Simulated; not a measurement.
# BN: hot electrons and the phonons, part 3 of 4

How does electronic heating change the bonding of BN?

DFT PBE, scalar-relativistic, plane waves, PAW.

So far. Step 9 (Self-consistent run, smearing width 0.9 eV, width 0.9 …): Against step 7 (now smearing width 0.9 eV and width 0.9 eV), the free energy moves by -8.8 meV an atom, the gap on the ground-state mesh goes from 5.23 to 5.24 eV and the pressure goes from 0.01 to 0.66 GPa. The relaxed cell has a = 2.555, c = 4.225 Å (conventional setting).

## Step 12: Dispersion with thermal carriers, carrier screening no

The reference: the carriers enter the force constants, but the long-range dipole term is left unscreened.

This step: DFT PBE, scalar-relativistic, plane waves, PAW.

File input.yaml:

```yaml
crystal:
  lattice:
    - [2.5545414624, 0.0, 0.0]
    - [-1.2772707312, 2.2122978014, 0.0]
    - [0.0, 0.0, 4.224553678]
  atoms:
    - { symbol: B, position: [0.6666666667, 0.3333333333, 0.9998056316] }
    - { symbol: B, position: [0.3333333333, 0.6666666667, 0.4998056316] }
    - { symbol: "N", position: [0.6666666667, 0.3333333333, 0.6251943684] }
    - { symbol: "N", position: [0.3333333333, 0.6666666667, 0.1251943684] }
kpoints:
  mp_grid: { grid: [16, 16, 8] }
hamiltonian:
  xc: pbe
scf:
  occupations: { method: fermi_dirac, width: 0.3 }
  n_extra_bands: 10
output:
  eigenvalues: true
phonons:
  method: dfpt
  qmesh: [2, 2, 2]
  temperatures: { t_max: 1000, t_step: 50 }
  qpath:
    path:
      - [[0.0, 0.0, 0.0], [0.5, 0.0, 0.0], [0.33333333, 0.33333333, 0.0], [0.0, 0.0, 0.0], [0.0, 0.0, 0.5], [0.5, 0.0, 0.5], [0.33333333, 0.33333333, 0.5], [0.0, 0.0, 0.5]]
      - [[0.5, 0.0, 0.5], [0.5, 0.0, 0.0]]
      - [[0.33333333, 0.33333333, 0.5], [0.33333333, 0.33333333, 0.0]]
    npoints: 10
```

Command:

```
dft run input.yaml --threads 4 --pin off --max-ram 8192MiB --backend cpu --events-out ev --progress --plain --runs-dir out
```

Numbers of over 12 decimals in the logs are rounded to 6 here.

The program printed:

```text
Warning: phonons: the dynamical matrix that this run interpolates holds no multipole term above the dipole-dipole one, and a site of this crystal is no centre of inversion, so its interpolated transverse optical and acoustic branches and sound speeds can stay off near Gamma, and the density of states and the thermodynamics with them. What a run solves at a wave vector of phonons.qpoints, Gamma apart, where the deck admits one, is free of this, and under fd what a larger phonons.supercell samples
[...]
Crystal: 4 atoms, lattice volume = 23.875 Å³
Basis set: ecut = 420 eV, 465 PW (Γ), exchange–correlation on 36×36×60 points (8 copies of the dense FFT grid, shifted against one another)
Bands: 18, of which v1, the nominal top of the filled ones, is band 8 counted from 1 (7 counted from 0)
Symmetry: 12 space group operations
k-points: 150 of 2048 (time reversal used)
[...]
SCF iter   1: F=—  HF=-1084.482504 eV  |F-HF|=—  |Δ(HF+E_count)|=         —  Δρ=2.76e-3  dr2=9.46e-4  ethr=1.77e-3  ⟨swp⟩=4.7  Hψ=12412  notcnv=0
[...]
SCF iter   7: F=-1084.482899 eV  HF=-1084.482899 eV  |F-HF|=2.27e-13  |Δ(HF+E_count)|=  1.09e-11  Δρ=4.78e-8  dr2=2.50e-13  ethr=1.00e-12  ⟨swp⟩=7.9  Hψ=10382  notcnv=0
SCF 1 converged in 7 iterations: F = -1084.482899 eV  dr2 = 2.50e-13
[...]
SCF iter   1: F=—  HF=-1084.482899 eV  |F-HF|=—  |Δ(HF+E_count)|=         —  Δρ=1.03e-7  dr2=8.04e-13  ethr=8.20e-9  ⟨swp⟩=3.5  Hψ=19651  notcnv=0
eigensolver tolerance schedule: the retry pair's looser diagonalisation over-reported the residual by 1632724.23 of it (diagonalisation noise at an unbounded share of the residual, at the tolerance the schedule requests for it); recorded, not acted on — ethr = c·dr2/N_el stays at c = 1.0e-1
[...]
SCF iter   6: F=-1084.482899 eV  HF=-1084.482899 eV  |F-HF|=2.27e-13  |Δ(HF+E_count)|=  6.82e-13  Δρ=6.94e-10  dr2=4.58e-17  ethr=1.00e-12  ⟨swp⟩=1.0  Hψ=6014  notcnv=0
SCF 2 converged in 6 iterations: F = -1084.482899 eV  dr2 = 4.58e-17
k-points: 554 of 2048 (irreducible under 2 space group operations, time reversal used)
[...]
SCF iter   2: F=-1084.482896 eV  HF=-1084.482896 eV  |F-HF|=4.55e-13  |Δ(HF+E_count)|=  8.20e-10  Δρ=1.38e-7  dr2=2.86e-12  ethr=1.00e-12  ⟨swp⟩=8.0  Hψ=52325  notcnv=0
SCF 3 converged in 2 iterations: F = -1084.482896 eV  dr2 = 2.86e-12
NSCF: frozen V_eff on 2 k-points
[...]
DFPT response loops at q = (0, 0, 0) (fractional): preconditioner auto → Kerker (q_TF=auto, 2.552 Å⁻¹) (partly filled bands, converged f_vac=0.000); β = 1.00, the filter's whole step (`scf.mixing.beta` (0.50) is not read by the response loops under this deck's `scf.mixing.preconditioner`; to damp them name `kerker` or `kerker_dos`, under which they read `scf.mixing.beta`, and type it under 1.00, their step now; both keys bind the ground state too); Broyden in place of MSR1
[...]
SCF converged after 7 iterations
Free energy (F): -1084.482899 eV
[...]
Internal energy: -1084.482862 eV  (E = F + TS)
E sigma→0 (E₀):  -1084.482881 eV
Entropy (-TS):   -0.000037 eV (-0.009 meV/atom)
Fermi energy:    13.950653 eV
[...]
--- Band table (eV; the first three rows and the last of 150) ---
  k-point 0: bands = [... 4 lower, 9.0629, 10.9047, 11.1651, 11.1651, 19.5102, 19.5102, 19.7232, 20.5631, ... 6 higher]
  k-point 1: bands = [... 4 lower, 9.1285, 10.3853, 11.0646, 11.0646, 19.6224, 19.6224, 19.9534, 20.5627, ... 6 higher]
  k-point 2: bands = [... 4 lower, 9.3206, 9.3206, 10.7921, 10.7921, 19.9444, 19.9444, 20.3371, 20.5635, ... 6 higher]
  k-point 149: bands = [... 4 lower, 3.6852, 3.6852, 8.1512, 8.1512, 20.2996, 20.2996, 21.4817, 21.4817, ... 6 higher]
--- Phonons (Γ-DFPT): 4 representative perturbations + reference (Σ response iterations 12) ---
  ASR residual: 2.117e-5 → 0.000e0 eV/Å²; symmetrization residual: 8.919e-6 eV/Å²
  ASR residual per site (eV/Å²): 2.18e-6 2.18e-6 2.12e-5 2.12e-5
[...]
Unit cell's response to a homogeneous field, on a k mesh of 16×16×8: 2 representative field directions (Σ response iterations 13)
  ε∞ (high-frequency dielectric tensor):
        4.568278     0.000000     0.000000
        0.000000     4.568278     0.000000
        0.000000     0.000000     4.731971
  ε⁰ (static dielectric tensor): not given — the deck does not say what the cell's rigid motions are, and on a molecule in a box or a wire the rigid rotations would enter the sum over the modes at Γ. For a crystal or a slab, whose only rigid motions are the translations, set phonons.rigid_motions: translations.
  Born effective charges Z* (e; rows j = field, columns β = displacement):
    site 0:
         1.85035   -0.00000    0.00000
         0.00000    1.85035   -0.00000
        -0.00000    0.00000    1.94957
    site 1:
         1.85035    0.00000    0.00000
         0.00000    1.85035    0.00000
         0.00000   -0.00000    1.94957
    site 2:
        -1.85035   -0.00000   -0.00000
         0.00000   -1.85035    0.00000
        -0.00000    0.00000   -1.94957
    site 3:
        -1.85035    0.00000    0.00000
         0.00000   -1.85035   -0.00000
         0.00000   -0.00000   -1.94957
  Z* charge neutrality: 3.878e-5 e pre-enforcement
  k-mesh period / interband length: 33.8 Å / 1.44 Å = 23.45 at k = (0.0000, 0.0000, 0.0000), direct gap 8.345 eV — 14 or more, which is no proof of convergence
  optical modes at Γ without the LO–TO term, one row a degenerate level:
      ω (cm⁻¹)  modes    IR ((D/Å)²/amu)
        471.78      2             0.0000
        939.20      2             0.0000
        949.35      1             0.0000
       1006.03      1            28.7442
       1039.94      2            51.7858
       1109.98      1             0.0000
  optical modes at Γ + LO–TO along q̂ = [1.0000, 0.0000, 0.0000]:
      ω (cm⁻¹)  modes    IR ((D/Å)²/amu)
        471.78      2             0.0000
        939.20      2             0.0000
        949.35      1             0.0000
       1006.03      1            28.7442
       1039.94      1            25.8929
       1109.98      1             0.0000
       1260.09      1            25.8929
  optical modes at Γ + LO–TO along q̂ = [0.0000, 1.0000, 0.0000]:
      ω (cm⁻¹)  modes    IR ((D/Å)²/amu)
        471.78      2             0.0000
        939.20      2             0.0000
        949.35      1             0.0000
       1006.03      1            28.7442
       1039.94      1            25.8929
       1109.98      1             0.0000
       1260.09      1            25.8929
  optical modes at Γ + LO–TO along q̂ = [0.0000, 0.0000, 1.0000]:
      ω (cm⁻¹)  modes    IR ((D/Å)²/amu)
        471.78      2             0.0000
        939.20      2             0.0000
        949.35      1             0.0000
       1039.94      2            51.7858
       1109.98      1             0.0000
       1246.90      1            28.7442
--- Phonons (arbitrary-q DFPT): 4 irreducible q on the 2×2×2 mesh ---
  q = [0.0000, 0.0000, 0.0000] (star 1, of the zone-centre solve; hermiticity 4.86e-7, symmetrization 4.07e-15): -0.00 -0.00 -0.00 471.78 471.78 939.20 939.20 949.35 1006.03 1039.94 1039.94 1109.98
  q = [0.0000, 0.0000, -0.5000] (star 1, 4 solved perturbations in 1534 linear systems a pass and spin channel, the states on 554 of 2048 k-point pairs; hermiticity 3.61e-7, symmetrization 2.57e-11): 339.67 339.67 339.67 339.67 625.05 625.05 991.87 991.87 991.87 991.87 1210.33 1210.33
  q = [0.0000, -0.5000, 0.0000] (star 3, 6 solved perturbations on 554 of 2048 k-point pairs; hermiticity 5.67e-8, symmetrization 2.38e-15): 477.82 596.36 683.89 825.18 858.81 862.91 874.10 934.43 977.42 998.86 1075.04 1109.08
[...]
sum rule: each row above includes the acoustic sum rule's correction from the zone centre's row sums; it moved no ω² by more than (0.64 cm⁻¹)²
  mesh force constants: q→R imaginary residual 3.83e-18; ASR residual 2.117e-5 → 0.000e0 eV/Å²; symmetrization residual 3.908e-14 eV/Å²
  interpolated dispersion: 94 rows × 12 modes
  density of states and harmonic sums: on the 28×28×16 q-mesh, interpolated from the force constants of a 2×2×2 supercell (with the dipole–dipole term)
  largest difference from the sums on the solved wave vectors: F 1.86e-2 eV, S 5.18e-5 and C_V 3.14e-5 eV/K
  zero-point energy: 0.618880 eV/cell   skipped modes (ω ≤ 0): 3   left out of the sums: 1.99e-5 of the cell's modes: C_V's classical limit lies that fraction below 3 k_B per atom; for a crystal, a wire or a layer, F and S can be off by more, and a phonons.interpolated_qmesh denser along its periods is the remedy for the sampling
```

It took 87 s on 4 threads of Arm Neoverse V1, shared host; peak memory 1 GiB; 5.6 min of CPU time.

Numbers from this step:

```yaml
free_energy: -1084.4829 eV
energy_per_atom: -271.1207 eV
cbm_k: 0.3125, 0.3125, 0
eps_static_absent: rigid_motions_undeclared
lowest_on_path: 0 cm⁻¹
zero_point_energy: 0.6189 eV/cell
unstable_on_mesh: no
share_imaginary: 0
highest_frequency: 1259 cm⁻¹
mean_frequency: 831.9 cm⁻¹
debye_temperature_moment2: 1603 K, from the second moment of the spectrum
log_mean_frequency: 792.1 cm⁻¹
gap_on_the_ground_state_mesh: 5.303 eV
direct_gap_on_the_ground_state_mesh: 8.235 eV
```

ε∞:

```
4.57 0.00 0.00
0.00 4.57 0.00
0.00 0.00 4.73
```

Born charge (rows field, columns displacement) (e), principal values of the symmetric part by kind of site:

```
atom  atoms with these values    low  middle   high   mean
  B1                        2   1.85    1.85   1.95   1.88
  N3                        2  -1.95   -1.85  -1.85  -1.88
```

In full for N3:

```
-1.85  0.00  0.00
 0.00 -1.85  0.00
 0.00  0.00 -1.95
```

LO-TO term included. The phonon branches at the labelled points (cm⁻¹):

```
    point  branch 1  branch 2  branch 3  branch 4  branch 9  branch 10  branch 11  branch 12
        Γ         0         0         0       472      1006       1040       1110       1260
  halfway       322       362       550       582      1003       1011       1013       1226
        M       478       596       684       825       977        999       1075       1109
  halfway       580       633       756       804       974       1000       1057       1066
        K       721       721       726       795       940        996        996       1048
  halfway       404       414       590       644       976        996       1031       1204
        Γ         0         0         0       472      1006       1040       1110       1260
  halfway       186       186       333       438      1026       1026       1158       1239
        A       340       340       340       340       992        992       1210       1210
  halfway       470       470       547       547       975        975       1185       1185
        L       586       586       616       616       995        995       1132       1132
  halfway       578       578       704       704       977        977       1095       1095
        H       577       577       811       811       999        999       1035       1035
  halfway       524       524       561       561       984        984       1171       1171
        A       340       340       340       340       992        992       1210       1210
jump to L       586       586       616       616       995        995       1132       1132
  halfway       511       591       655       708       964        996       1104       1121
        M       478       596       684       825       977        999       1075       1109
jump to H       577       577       811       811       999        999       1035       1035
  halfway       631       631       752       866       953       1017       1017       1035
        K       721       721       726       795       940        996        996       1048
```

The phonon density of states has structure finer than the step of the table below, so its rows give means over 25 cm⁻¹, whole bins alone (the curve runs from 5 to 1265 cm⁻¹). Peaks (cm⁻¹: height): 575.0: 0.0166, 935.0: 0.0413, 975.0: 0.0531.

Tetrahedra on 28 28 16, mean over bins of 10 cm⁻¹. Phonon density of states against wavenumber; means over each step:

wavenumber (cm⁻¹), phonon density of states (1/cm⁻¹/cell) and a bar:
```
       25     0.0000 
       50     0.0000 
       75     0.0001 
      100     0.0002 
      125     0.0003 
      150     0.0004 
      175     0.0006 
      200     0.0008 #
      225     0.0011 #
      250     0.0013 #
      275     0.0016 #
      300     0.0020 #
      325     0.0025 ##
      350     0.0030 ##
      375     0.0035 ##
      400     0.0043 ###
      425     0.0052 ###
      450     0.0064 ####
      475     0.0083 #####
      500     0.0098 ######
      525     0.0110 #######
      550     0.0131 #########
      575     0.0157 ##########
      600     0.0140 #########
      625     0.0118 ########
      650     0.0112 #######
      675     0.0109 #######
      700     0.0099 ######
      725     0.0096 ######
      750     0.0091 ######
      775     0.0086 ######
      800     0.0087 ######
      825     0.0094 ######
      850     0.0107 #######
      875     0.0148 ##########
      900     0.0257 #################
      925     0.0332 ######################
      950     0.0374 ########################
      975     0.0460 ##############################
     1000     0.0310 ####################
     1025     0.0126 ########
     1050     0.0109 #######
     1075     0.0092 ######
     1100     0.0098 ######
     1125     0.0107 #######
     1150     0.0093 ######
     1175     0.0082 #####
     1200     0.0073 #####
     1225     0.0059 ####
     1250     0.0025 ##
```

Harmonic. Thermo, by row:

```
T (K)  F_vib (meV/atom)  S (J/mol-atom/K)  C_V (J/mol-atom/K)
    0             154.7                 0                   0
   50             154.7             0.015               0.046
  100             154.7             0.137               0.457
  150             154.5              0.52               1.655
  200             154.1             1.249                3.61
  250             153.2             2.305                5.98
  300             151.7             3.611               8.407
  350             149.4              5.08               10.66
  400             146.4             6.635               12.64
  450             142.5             8.224               14.33
  500             137.8              9.81               15.75
  550             132.4             11.37               16.94
  600             126.1             12.89               17.94
  650               119             14.36               18.77
  700             111.2             15.77               19.48
  750             102.7             17.14               20.08
  800             93.45             18.45               20.59
  850             83.56             19.71               21.03
  900             73.03             20.93               21.41
  950             61.88             22.09               21.73
 1000             50.14             23.21               22.02
```

C_V, S against temperature; values in J/mol-atom/K:

```
temperature (K)    C_V      S
              0      0      0
             50  0.046  0.015
            100  0.457  0.137
            150   1.66   0.52
            200   3.61   1.25
            250   5.98   2.31
            300   8.41   3.61
            350   10.7   5.08
            400   12.6   6.63
            450   14.3   8.22
            500   15.7   9.81
            550   16.9   11.4
            600   17.9   12.9
            650   18.8   14.4
            700   19.5   15.8
            750   20.1   17.1
            800   20.6   18.5
            850   21.0   19.7
            900   21.4   20.9
            950   21.7   22.1
           1000   22.0   23.2
```

No LO-TO term; unit eigenvectors of the mass-weighted matrix. The modes at Γ (shares of kinetic energy by element, %):

```
mode  frequency (cm⁻¹)  symmetry  B %  N %
   1               0.0         -   44   56
   2               0.0         -   44   56
   3               0.0         -   44   56
   4             471.8        E2   40   60
   5             471.8        E2   40   60
   6             939.2        E2   60   40
   7             939.2        E2   60   40
   8             949.3        B1   25   75
   9            1006.0        A1   56   44
  10            1039.9        E1   56   44
  11            1039.9        E1   56   44
  12            1110.0        B1   75   25
```

Displacements in mode 4 (471.8 cm⁻¹), the largest set to 1:
```
B1  -0.93  0.67  0.00
B2   0.93 -0.67  0.00
N3   1.00 -0.72  0.00
N4  -1.00  0.72  0.00
```

Displacements in mode 12 (1110.0 cm⁻¹), the largest set to 1:
```
B1   0.00  0.00 -1.00
B2   0.00  0.00  1.00
N3   0.00  0.00 -0.51
N4   0.00  0.00  0.51
```

Lowest modes at the softest wavevector of the mesh; phase exp(i q.(R + tau)). Modes at q = (0.000, 0.000, 0.500), with each element's share of the kinetic energy:

```
mode  frequency (cm⁻¹)  B %  N %
   1             339.7   42   58
   2             339.7   42   58
   3             339.7   42   58
   4             339.7   42   58
   5             625.1   41   59
   6             625.1   41   59
```

Displacements in mode 3 (339.7 cm⁻¹), the largest set to 1, in the home cell (x, y, z of the real part, then of the imaginary part):
```
B1   0.00  0.02  0.00  0.00  0.08  0.00
B2   0.27 -1.00  0.00 -0.18 -0.05  0.00
N3   0.27 -1.00  0.00 -0.18 -0.03  0.00
N4   0.06 -0.25  0.00 -0.04 -0.09  0.00
```

Displacements in mode 6 (625.1 cm⁻¹), the largest set to 1, in the home cell (x, y, z of the real part, then of the imaginary part):
```
B1   0.00  0.00 -0.48  0.00  0.00 -0.14
B2   0.00  0.00  1.00  0.00  0.00 -0.07
N3   0.00  0.00  0.68  0.00  0.00 -0.14
N4   0.00  0.00  0.94  0.00  0.00  0.10
```

(Part 3 of 4 ends here.)

[Launcher and loader lines and one remark on files are left out of these logs.]

[Logs are printed without paths, hosts, clocks, repeated set-up lines and the standing remarks that a program may print on its own settings, such as how far it seeks lower states.]

[Hosts, paths, dates, database ids (printed as entryN), source tags and the programs' standing remarks are cut or masked in the printed files.]
